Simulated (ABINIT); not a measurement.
**Quasiparticle gap of CsAuBr3 (I4/mmm) in ABINIT**

Aim: the G0W0 gap of CsAuBr3 (I4/mmm) on LDA, step by step.

Method: LDA and many-body steps on it, plane waves, in ABINIT 10.8.3.

**1. The starting structure**

It takes space group I4/mmm (No. 139, tetragonal). Conventional cell: a = 7.759 Å, b = 7.759 Å, c = 11.308 Å, α = 90.00°, β = 90.00°, γ = 90.00°. Nearest to Cs lie 12 Br at 3.90 to 3.95 Å. Au has 4 Br at 2.44 Å nearest. Nearest to Au lie 6 Br at 2.40 to 3.05 Å. Br has 2 Au at 2.44 to 3.05 Å and 4 Cs at 3.95 Å nearest. Nearest to Br lie 2 Au at 2.40 to 3.25 Å and 4 Cs at 3.90 Å. Farther neighbours and most contacts between anions are not listed.

The cell and positions come from the Crystallography Open Database and are kept as given unless a step says otherwise. Spin-orbit coupling is left out unless a step names it.

**2. Ground state**

This step: ABINIT 10.8.3; DFT, LDA, plane waves, norm-conserving pseudopotentials.

The ground-state density comes first.

run.abi

```
acell 3*1.0 Angstrom
rprim 
  -3.879600000000 3.879600000000 5.653950000000
  3.879600000000 -3.879600000000 5.653950000000
  3.879600000000 3.879600000000 -5.653950000000
ntypat 3
znucl 55 79 35
natom 10
typat 1 1 2 2 3 3 3 3 3 3
xred 
  0.750000000000 0.250000000000 0.500000000000
  0.250000000000 0.750000000000 0.500000000000
  0.000000000000 0.000000000000 0.000000000000
  0.500000000000 0.500000000000 0.000000000000
  0.222000000000 0.222000000000 0.444000000000
  0.222000000000 0.778000000000 0.000000000000
  0.778000000000 0.778000000000 0.556000000000
  0.778000000000 0.222000000000 0.000000000000
  0.712200000000 0.712200000000 0.000000000000
  0.287800000000 0.287800000000 0.000000000000
pp_dirpath "pseudos"
pseudos "Cs.upf, Au.upf, Br.upf"
ecut 28
ngkpt 4 4 4
nshiftk 1
shiftk 0 0 0
kptopt 1
chksymbreak 0
nband 58
occopt 1
tolvrs 1e-08
nstep 60
prtwf 0
optforces 0
optstress 0
indata_prefix "in"
outdata_prefix "out"
tmpdata_prefix "tmp"
```

The run is started by

```bash
$ OMP_NUM_THREADS=1 mpirun -n 4 abinit run.abi > log
```

Numbers of over 12 decimals in the logs are rounded to 6 here.

The log of the run:

```text
.Version 10.8.3 of ABINIT. v10.8.2 released Aug 2026.

 Symmetries : space group I4/m m m (#139); Bravais tI (body-center tetrag.)
================================================================================
 Values of the parameters that define the memory need of the present run
     intxc =       0    ionmov =       0      iscf =       7    lmnmax =       8
     lnmax =       8     mgfft =      72  mpssoang =       4    mqgrid =    3001
     natom =      10  nloc_mem =       1    nspden =       1   nspinor =       1
    nsppol =       1      nsym =      16    n1xccc =    2501    ntypat =       3
    occopt =       1   xclevel =       1
-    mband =          58        mffmem =           1         mkmem =           4
       mpw =       16280          nfft =      373248          nkpt =          13
================================================================================
  Rough estimation (10% accuracy) of disk space for files :
================================================================================

--------------------------------------------------------------------------------
------------- Echo of variables that govern the present computation ------------
--------------------------------------------------------------------------------
 -outvars: echo values of preprocessed input variables --------
            acell      1.8897261259E+00  1.8897261259E+00  1.8897261259E+00 Bohr

      chksymbreak           0
             ecut      2.80000000E+01 Hartree
-          fftalg         312

              ixc       -1012
              kpt      0.00000000E+00  0.00000000E+00  0.00000000E+00
                       2.50000000E-01  0.00000000E+00  0.00000000E+00
                       5.00000000E-01  0.00000000E+00  0.00000000E+00
                       2.50000000E-01  2.50000000E-01  0.00000000E+00
                       5.00000000E-01  2.50000000E-01  0.00000000E+00
                      -2.50000000E-01  2.50000000E-01  0.00000000E+00
                       5.00000000E-01  5.00000000E-01  0.00000000E+00
                       2.50000000E-01  2.50000000E-01  2.50000000E-01
                      -2.50000000E-01  2.50000000E-01  2.50000000E-01
                       5.00000000E-01  5.00000000E-01  2.50000000E-01
                      -2.50000000E-01  5.00000000E-01  2.50000000E-01
[...]
kptrlatt        4    0    0      0    4    0      0    0    4
          kptrlen      5.86510518E+01
P           mkmem           4
            natom          10
            nband          58
            ngfft          72      72      72
             nkpt          13
            nstep          60
             nsym          16
           ntypat           3
              occ      2.000000  2.000000  2.000000  2.000000  2.000000  2.000000
                       2.000000  2.000000  2.000000  2.000000  2.000000  2.000000
                       2.000000  2.000000  2.000000  2.000000  2.000000  2.000000
                       2.000000  2.000000  2.000000  2.000000  2.000000  2.000000
                       2.000000  2.000000  2.000000  2.000000  2.000000  2.000000
                       2.000000  2.000000  2.000000  2.000000  2.000000  2.000000
                       2.000000  2.000000  2.000000  2.000000  2.000000  2.000000
                       2.000000  2.000000  2.000000  2.000000  2.000000  2.000000
                       2.000000  0.000000  0.000000  0.000000  0.000000  0.000000
                       0.000000  0.000000  0.000000  0.000000
        optforces           0
        optstress           0
            prtwf           0
            rprim     -3.8796000000E+00  3.8796000000E+00  5.6539500000E+00
[...]
spgroup         139

           tolvrs      1.00000000E-08

             xred      7.5000000000E-01  2.5000000000E-01  5.0000000000E-01
[...]
znucl       55.00000   79.00000   35.00000

================================================================================

 chkinp: Checking input parameters for consistency.

================================================================================
== DATASET  1 ==================================================================
-   mpi_nproc: 4, omp_nthreads: 1 (-1 if OMP is not activated)

--- !DatasetInfo
iteration_state: {dtset: 1, }
dimensions: {natom: 10, nkpt: 13, mband: 58, nsppol: 1, nspinor: 1, nspden: 1, mpw: 16280, }
cutoff_energies: {ecut:  28.0, pawecutdg:  -1.0, }
electrons: {nelect:   9.80000000E+01, charge:   0.00000000E+00, occopt:   1.00000000E+00, tsmear:   1.00000000E-02, }

 Real(R)+Recip(G) space primitive vectors, cartesian coordinates (Bohr,Bohr^-1):
 R(1)= -7.3313815  7.3313815 10.6844170  G(1)=  0.0000000  0.0682000  0.0467971
 R(2)=  7.3313815 -7.3313815 10.6844170  G(2)=  0.0682000  0.0000000  0.0467971
 R(3)=  7.3313815  7.3313815-10.6844170  G(3)=  0.0682000  0.0682000  0.0000000
 Unit cell volume ucvol=  2.2971135E+03 bohr^3
 Angles (23,13,12)=  1.20998783E+02  1.20998783E+02  8.82785913E+01 degrees

 getcut: wavevector=  0.0000  0.0000  0.0000  ngfft=  72  72  72
         ecut(hartree)=     28.000   => boxcut(ratio)=   2.03066

--- Pseudopotential description ------------------------------------------------
- Cs Generated using ONCVPSP code by D. R. Hamann
- 55.00000   9.00000  201201                  znucl, zion, pspdat
[...]
pspatm : epsatm=   10.24179696
         --- l  ekb(1:nproj) -->
[...]
pspatm: atomic psp has been read  and splines computed

   1.65946116E+04                                ecore*ucvol(ha*bohr**3)
--------------------------------------------------------------------------------

_setup2: Arith. and geom. avg. npw (full set) are   16254.766   16254.755

================================================================================

--- !BeginCycle
iteration_state: {dtset: 1, }
solver: {iscf: 7, nstep: 60, nline: 4, wfoptalg: 0, }
tolerances: {tolvrs: 1.00E-08, }

     iter   Etot(hartree)      deltaE(h)  residm     vres2
 ETOT  1  -434.90014258396    -4.349E+02 9.285E-02 6.724E+03
 ETOT  2  -435.72421161846    -8.241E-01 2.429E-02 7.249E+03
 ETOT  3  -436.91856568475    -1.194E+00 1.403E-02 5.348E+02
 ETOT  4  -436.97944218238    -6.088E-02 3.512E-03 1.120E+02
 ETOT  5  -436.99060103570    -1.116E-02 3.494E-03 2.370E+01
 ETOT  6  -436.99257168180    -1.971E-03 1.046E-03 5.342E+00
 ETOT  7  -436.99303018539    -4.585E-04 5.996E-04 3.819E-01
 ETOT  8  -436.99306303741    -3.285E-05 4.204E-04 1.136E-02
 ETOT  9  -436.99306368776    -6.504E-07 2.998E-04 3.451E-03
 ETOT 10  -436.99306409360    -4.058E-07 2.523E-04 8.811E-06
 ETOT 11  -436.99306409552    -1.923E-09 1.495E-04 4.399E-07
 ETOT 12  -436.99306409563    -1.058E-10 1.103E-04 7.373E-08
 ETOT 13  -436.99306409570    -6.952E-11 6.039E-05 7.601E-09

 At SCF step   13       vres2   =  7.60E-09 < tolvrs=  1.00E-08 =>converged.

--- !ResultsGS
iteration_state: {dtset: 1, }
comment   : Summary of ground state results
lattice_vectors:
- [ -7.3313815,   7.3313815,  10.6844170, ]
- [  7.3313815,  -7.3313815,  10.6844170, ]
- [  7.3313815,   7.3313815, -10.6844170, ]
lattice_lengths: [  14.88809,   14.88809,   14.88809, ]
lattice_angles: [120.999, 120.999,  88.279, ] # degrees, (23, 13, 12)
lattice_volume:   2.2971135E+03
convergence: {deltae: -6.952E-11, res2:  7.601E-09, residm:  6.039E-05, diffor:  0.000E+00, }
etotal    :  -4.36993064E+02
entropy   :   0.00000000E+00
fermie    :   7.11958228E-02
cartesian_stress_tensor: null
pressure_GPa: null
xred      :
- [  7.5000E-01,   2.5000E-01,   5.0000E-01, Cs]
- [  2.5000E-01,   7.5000E-01,   5.0000E-01, Cs]
- [  0.0000E+00,   0.0000E+00,   0.0000E+00, Au]
- [  5.0000E-01,   5.0000E-01,  -3.5787E-18, Au]
- [  2.2200E-01,   2.2200E-01,   4.4400E-01, Br]
- [  2.2200E-01,   7.7800E-01,   1.6069E-18, Br]
- [  7.7800E-01,   7.7800E-01,   5.5600E-01, Br]
- [  7.7800E-01,   2.2200E-01,  -1.3827E-17, Br]
- [  7.1220E-01,   7.1220E-01,  -5.0974E-18, Br]
- [  2.8780E-01,   2.8780E-01,  -2.0599E-18, Br]
cartesian_forces: null
force_length_stats: {min: null, max: null, mean: null, }

 Integrated electronic density in atomic spheres:
 ------------------------------------------------
 Atom  Sphere_radius  Integrated_density
[...]
================================================================================

 ----iterations are completed or convergence reached----

 Mean square residual over all n,k,spin=   21.019E-08; max=  60.391E-06
 reduced coordinates (array xred) for   10 atoms
[...]
0.222000000000      0.778000000000      0.000000000000
       0.778000000000      0.778000000000      0.556000000000
       0.778000000000      0.222000000000     -0.000000000000
       0.712200000000      0.712200000000     -0.000000000000
       0.287800000000      0.287800000000     -0.000000000000
 rms dE/dt=  0.0000E+00; max dE/dt=  0.0000E+00; dE/dt below (all hartree)
    1       0.000000000000      0.000000000000      0.000000000000
    2       0.000000000000      0.000000000000      0.000000000000
    3       0.000000000000      0.000000000000      0.000000000000
    4       0.000000000000      0.000000000000      0.000000000000
    5       0.000000000000      0.000000000000      0.000000000000
    6       0.000000000000      0.000000000000      0.000000000000
    7       0.000000000000      0.000000000000      0.000000000000
    8       0.000000000000      0.000000000000      0.000000000000
    9       0.000000000000      0.000000000000      0.000000000000
[...]
cartesian coordinates (angstrom) at end:
[...]
6      2.157058    -2.157058     5.653950
    7      2.157058     2.157058     5.653950
    8     -2.157058     2.157058     5.653950
    9      0.000000    -0.000000     8.053486
   10     -0.000000     0.000000     3.254414
 length scales=  1.889726125908  1.889726125908  1.889726125908 bohr
              =  1.000000000000  1.000000000000  1.000000000000 angstroms
 prteigrs : about to open file out_EIG
 Fermi (or HOMO) energy (hartree) =   0.07120   Average Vxc (hartree)=  -0.32866
 Eigenvalues (hartree) for nkpt=  13  k points:
 kpt#   1, nband= 58, wtk=  0.01563, kpt=  0.0000  0.0000  0.0000 (reduced coord)
  -3.80839   -3.75870   -2.02376   -2.02376   -2.00258   -1.97715   -1.96320   -1.96320
  -0.66982   -0.66951   -0.46476   -0.44332   -0.44332   -0.44302   -0.44237   -0.43565
  -0.18753   -0.18753   -0.18729   -0.18410   -0.18363   -0.18363   -0.14520   -0.13604
  -0.11414   -0.10340   -0.07605   -0.07605   -0.05166   -0.05166   -0.04896   -0.04896
  -0.04152   -0.03354   -0.01498   -0.01254    0.01888    0.01888    0.02117    0.02283
   0.02750    0.03239    0.03239    0.03482    0.03482    0.04535    0.05294    0.05767
   0.05767    0.13678    0.17775    0.22772    0.24844    0.24961    0.25259    0.25485
   0.25485    0.27696
 prteigrs : prtvol=0 or 1, do not print more k-points.

--- !EnergyTerms
iteration_state     : {dtset: 1, }
comment             : Components of total free energy in Hartree
kinetic             :  1.21511042838840E+02
hartree             :  1.42546753799217E+02
xc                  : -9.49775607630030E+01
Ewald energy        : -2.24896401501764E+02
psp_core            :  7.22411471860970E+00
local_psp           : -4.13493612936597E+02
non_local_psp       :  2.50925997489975E+01
total_energy        : -4.36993064095700E+02
total_energy_eV     : -1.18911870539228E+04
band_energy         : -5.03734206676833E+01

== END DATASET(S) ==============================================================
================================================================================

 -outvars: echo values of variables after computation  --------
           etotal     -4.3699306410E+02
            nband          58
             nkpt          13
          spgroup         139
 [... the other variables as echoed above ...]

 Calculation completed.
```

Run time: 4.8 min. Hardware: 4 MPI ranks of Intel Xeon Platinum 8488C (Sapphire Rapids), shared host; peak memory 0.82 GiB; 19 min of CPU time.

Numbers from this step:

```yaml
total_energy: -11891.1871 eV
gap: 0.8942 eV
k_of_the_valence_top: -0.25, 0.25, 0.25
k_of_the_conduction_bottom: -0.25, 0.25, 0.25
least_direct_gap: 0.8942 eV
```

The gap is direct, at (-0.250, 0.250, 0.250).

[end of part 1 of 3]

[Paths, hosts, dates, memory and timing lines, banners, echoed tables and standing remarks are left out of the program output.]

[Logs are printed without paths, hosts, clocks, repeated set-up lines and the standing remarks that a program may print on its own settings, such as how far it seeks lower states.]

[Runs of the session that timed out or met a known fault of the program may be left out.]

[Hosts, paths, dates, database ids (printed as entryN), source tags and the programs' standing remarks are cut or masked in the printed files.]

[G0W0 gaps are taken among the corrected bands and points alone; a level outside them can change the order at an edge.]

[Where the unnamed code stands beside ABINIT at settings called matched, ABINIT's density can come from a denser mesh and the files from another edition; pairs whose starting gaps differed by over 0.03 eV were left out, so agreement reads better than it is.]
